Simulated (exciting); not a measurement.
# Electron–core-hole interaction in the Nb L₃ spectrum of NbAgO3, part 3 of 3

How far do the exchange and direct terms reshape the Nb L₃ edge of NbAgO3?

exciting sodium; X-ray absorption, core-level Bethe-Salpeter equation, exchange and statically screened direct term, Tamm-Dancoff, all-electron LAPW+lo LDA.

So far. Step 5 (Independent particles): Maxima (height): 2.4 eV (0.68), 7.4 eV (0.34) and 18.3 eV (0.12). The spectrum differs from the singlet run by 80 % r.m.s. Moving the earlier curve by +3.6 eV leaves 35 %. The highest maximum lies at 2.4 eV (0.68), against -1.4 eV (1.00). Step 6 (Exchange alone): Maxima (height): 2.4 eV (0.68), 7.4 eV (0.34) and 18.3 eV (0.12). The spectrum is that of the independent-particle run within 1 %.

## Step 8: A changed run

In this try the input is made faulty on purpose, to show what that does.

Input file input.xml:

```
<input>
  <title>NbAgO3</title>
  <structure speciespath="." autormt="false" epslat="1.0e-5">
    <crystal>
      <basevect>7.6042314679 0.0000000000 0.0000000000</basevect>
      <basevect>0.0000000000 7.6042314679 0.0000000000</basevect>
      <basevect>0.0000000000 0.0000000000 7.6042314679</basevect>
    </crystal>
    <species speciesfile="Ag.xml" rmt="2.248">
      <atom coord="0.5000000000 0.5000000000 0.5000000000"/>
    </species>
    <species speciesfile="Nb.xml" rmt="2.138">
      <atom coord="0.0000000000 0.0000000000 0.0000000000"/>
    </species>
    <species speciesfile="O.xml" rmt="1.550">
      <atom coord="0.0000000000 0.0000000000 0.5000000000"/>
      <atom coord="0.0000000000 0.5000000000 0.0000000000"/>
      <atom coord="0.5000000000 0.0000000000 0.0000000000"/>
    </species>
  </structure>
  <groundstate do="skip" xctype="LDA_PW" ngridk="4 4 4" rgkmax="7" gmaxvr="14" nempty="8" swidth="0.001" maxscl="100" epsengy="1e-5"/>
  <xs xstype="BSE" ngridk="2 2 2" ngridq="2 2 2" vkloff="0 0 0" rgkmax="7" nempty="33" gqmax="3" lmaxapwwf="5" lmaxemat="3" broad="0.03050" tevout="true">
    <energywindow intv="84.624 86.241" points="439"/>
    <screening screentype="full" nempty="54"/>
    <BSE xas="true" xasspecies="2" xasatom="1" xasedge="L3" bsetype="singlet" nstlxas="1 29"/>
    <qpointset>
      <qpoint>0 0 0</qpoint>
    </qpointset>
    <plan>
      <doonly task="xsgeneigvec"/>
      <doonly task="writepmatxs"/>
      <doonly task="scrgeneigvec"/>
      <doonly task="scrwritepmat"/>
      <doonly task="screen"/>
      <doonly task="scrcoulint"/>
    </plan>
  </xs>
</input>
```

Input file input.xml for the exchange start (cutoff and plan only):

```
  gqmax="2"
  <plan>
    <doonly task="exccoulint"/>
  </plan>
```

Input file input.xml for the last start (plan only):

```
  <plan>
    <doonly task="bse"/>
  </plan>
```

The run is started by

```
> OMP_NUM_THREADS=1 mpirun -n 2 exciting
> OMP_NUM_THREADS=1 mpirun -n 2 exciting
> OMP_NUM_THREADS=2 exciting
```

Numbers of over 12 decimals in the logs are rounded to 6 here.

Log:

```text
| EXCITING SODIUM started for task xsgeneigvec ( 301)                          =
One-shot GS runs for BSE calculations
One-shot GS runs for k+qmt/2 grids
Info(xsgeneigvec): Generating eigenvectors for Q-point      1
Info(xsgeneigvec): Generation of eigenvectors finished
| EXCITING SODIUM started for task writepmatxs ( 320)                          =
Info(writepmatxs): Momentum matrix elements finished
| EXCITING SODIUM started for task scrgeneigvec ( 401)                         =
One-shot GS runs for BSE calculations
One-shot GS runs for k+qmt/2 grids
[...]
Info(setup_bse_block): Setting up RR part of hamiltonian
Info(setup_bse_block): Singlet spin state
Info(bse): Diagonalizing RR Hamiltonian (TDA)
Info(bse): Invoking Lapack routine ZHEEVR
       928 eigen solutions found in the interval:
         i1=       1 i2=     928
Info(bse): Writing excition energies and oscillator strengths to text file.
Info(makespectrum_dist): Making spectrum using formula for coupling with time reversed AR basis.
Info(makespectrum_dist): Using formalism for vanishing momentum transfer.
Info(writederived): Writing quantities derived from the macroscopic dielectric function.
Info(bselauncher): Spectrum finished for iqmt=  1
Info(bselauncher): All done for BSE type singlet
```

Wall time 2.7 min (2 MPI ranks of Arm Neoverse V2, shared host).

Wall time by task: xsgeneigvec 8.7 s, writepmatxs 4.3 s, scrgeneigvec 5.3 s, scrwritepmat 3.3 s, screen 21 s, scrcoulint 19 s, exccoulint 95 s, bse 2.1 s.

The input has a fault: a coarse mesh through the zone centre samples only symmetric points. In all it changes the k mesh from 4×4×4 to 2×2×2 and mesh offset from shifted to 0 0 0. Against the singlet run the r.m.s. difference is 31 %. Moving the earlier curve by -0.4 eV leaves 18 %. The highest maximum lies at 1.0 eV (0.98), against -1.4 eV (1.00). The first bright state moves from -1.44 to -1.75 eV. The lowest bare transition of this run lies at 0.00 eV, against 0.19. A coarse mesh samples few band energies, and it inflates the long-range part of the attraction. Symmetric points repeat the same band energies.

```
E (eV)  first run  this run
  -8.0       0.02      0.02
  -7.0       0.03      0.03
  -6.0       0.04      0.04
  -5.0       0.06      0.07
  -4.0       0.11      0.13
  -3.0       0.23      0.29
  -2.0       0.68      0.83
  -1.0       0.83      0.60
   0.0       0.43      0.50
   1.0       0.57      0.97
   2.0       0.74      0.47
   3.0       0.29      0.21
   4.0       0.17      0.14
   5.0       0.12      0.11
   6.0       0.11      0.11
   7.0       0.09      0.09
   8.0       0.07      0.10
   9.0       0.05      0.07
  10.0       0.03      0.05
  11.0       0.03      0.04
  12.0       0.05      0.04
  13.0       0.05      0.03
  14.0       0.05      0.02
  15.0       0.07      0.03
  16.0       0.09      0.05
  17.0       0.09      0.14
  18.0       0.09      0.14
  19.0       0.07      0.10
  20.0       0.06      0.07
  21.0       0.06      0.05
  22.0       0.04      0.03
  23.0       0.04      0.03
```

## Step 9: The levels of theory side by side

```csv
level,curve passes 0.15 (eV),highest maximum (eV),its height
IP,-0.4,2.4,0.68
RPA,-0.3,2.4,0.68
singlet,-3.5,-1.4,1.00
```

```
E (eV)    IP   RPA  singlet
  -7.0  0.01  0.01     0.03
  -6.0  0.01  0.01     0.04
  -5.0  0.02  0.02     0.06
  -4.0  0.02  0.02     0.11
  -3.0  0.03  0.03     0.23
  -2.0  0.05  0.05     0.68
  -1.0  0.09  0.09     0.83
   0.0  0.21  0.21     0.43
   1.0  0.41  0.41     0.57
   2.0  0.63  0.63     0.74
   3.0  0.60  0.61     0.29
   4.0  0.46  0.46     0.17
   5.0  0.42  0.42     0.12
   6.0  0.35  0.35     0.11
   7.0  0.33  0.33     0.09
   8.0  0.32  0.32     0.07
   9.0  0.23  0.23     0.05
  10.0  0.10  0.10     0.03
  11.0  0.06  0.06     0.03
  12.0  0.06  0.06     0.05
  13.0  0.07  0.07     0.05
  14.0  0.06  0.06     0.05
  15.0  0.06  0.06     0.07
  16.0  0.08  0.08     0.09
  17.0  0.10  0.10     0.09
  18.0  0.12  0.12     0.09
  19.0  0.12  0.12     0.07
  20.0  0.10  0.10     0.06
  21.0  0.10  0.10     0.06
  22.0  0.08  0.08     0.04
  23.0  0.06  0.06     0.04
```

## Step 10: Summary of results

| Property | Result |
| --- | --- |
| absorber and edge | Nb L₃, atom 2 |
| surroundings | 6 O at 2.01 Å (octahedral, site symmetry m-3m) |
| first bright state | -1.44 eV from the Kohn–Sham onset, on this mesh |
| highest maximum | -1.4 eV |
| cost of the BSE run | 36 min on 2 MPI ranks of Arm Neoverse V2, shared host; the last task ran on as many threads |

Is a core exciton bound? Yes on this mesh: the first bright state (over 5 % of the brightest) lies at -1.44 eV from the Kohn–Sham onset and at -1.63 eV from the lowest bare transition of its own mesh. Changing the half width (eV) from 0.83 to 0.21 alters the spectrum by 105 % r.m.s. Exchange alone changes the independent-particle spectrum by 0.1 % r.m.s. A mesh of 64 points doesn't converge binding energies, and fine structure above the first lines is partly noise of the mesh. The kernel cutoff is low for a compact core orbital, so the effect of exchange is a lower bound. The zero comes from the unshifted 4×4×4 ground-state mesh; it is exact only where the band minimum lies on that mesh. The conduction states carry no spin here, so the exchange coupling to the spinor core hole is only partly held. This core level is treated alone, with no coupling to its spin–orbit partner. The Kohn–Sham onset, 2315 eV, is no photon energy (tabulated edge of the element: 2371 eV): the scale needs a rigid shift. Bands and screening come from semilocal DFT, whose small gap overscreens. Vibrations and energy-dependent lifetimes are left out. The structure is a Materials Project entry, computed there, and may be a hypothetical form.

[Banner, clock and machine lines of the logs are left out without a mark of their own.]

[Logs are printed without paths, hosts, clocks, repeated set-up lines and the standing remarks that a program may print on its own settings, such as how far it seeks lower states.]

[Hosts, paths, dates, database ids (printed as entryN), source tags and the programs' standing remarks are cut or masked in the printed files.]
